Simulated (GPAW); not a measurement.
```json
{"subject": "How the form of the self-energy moves the gap of CdS (Greenockite)", "lattice_ang": [[4.15, 0.0, 0.0], [-2.075, 3.594, 0.0], [0.0, 0.0, 6.737]], "atoms": [["Cd", 0.3333, 0.6667, 0.0], ["Cd", 0.6667, 0.3333, 0.5], ["S", 0.3333, 0.6667, 0.375], ["S", 0.6667, 0.3333, 0.875]], "method": "DFT, PBE, plane waves, PAW (and 1 further level or step)", "program": "GPAW 26.7.0", "settings_of_one_run": "cutoff 450 eV, GPAW PAW setups 1.2.1 data release, 3×3×4 k-mesh, nbands 238", "cost": "3 runs, 30 min in all on 4 MPI ranks of AMD EPYC 7571, shared host (the runs of this entry)", "notes": "The database entry behind the starting cell differs from later determinations by our own check (about 0.35 % long). The cell and positions come from the Crystallography Open Database and are kept as given unless a step says otherwise. Limits: no spin-orbit coupling. Bands and cutoff are finite, so the gap is not at the basis limit. The miss can reach some tenths of an eV and take either sign; the mesh is an error of its own. The 3×3×4 mesh is coarse for this cell, which bears on the long-range parts of exchange and screening.", "results": {"g0w0_godby_needs_plasmon_pole": "2.063 eV", "g0w0_with_ralda_vertex": "2.172 eV", "known_limits": "not at the basis limit; no spin-orbit coupling; coarse k mesh"}}
```

[Paths, hosts, dates, memory and timing lines, banners, echoed tables and standing remarks are left out of the program output.]

[Logs are printed without paths, hosts, clocks, repeated set-up lines and the standing remarks that a program may print on its own settings, such as how far it seeks lower states.]

[Runs of the session that timed out or met a known fault of the program may be left out.]

[Hosts, paths, dates, database ids (printed as entryN), source tags and the programs' standing remarks are cut or masked in the printed files.]
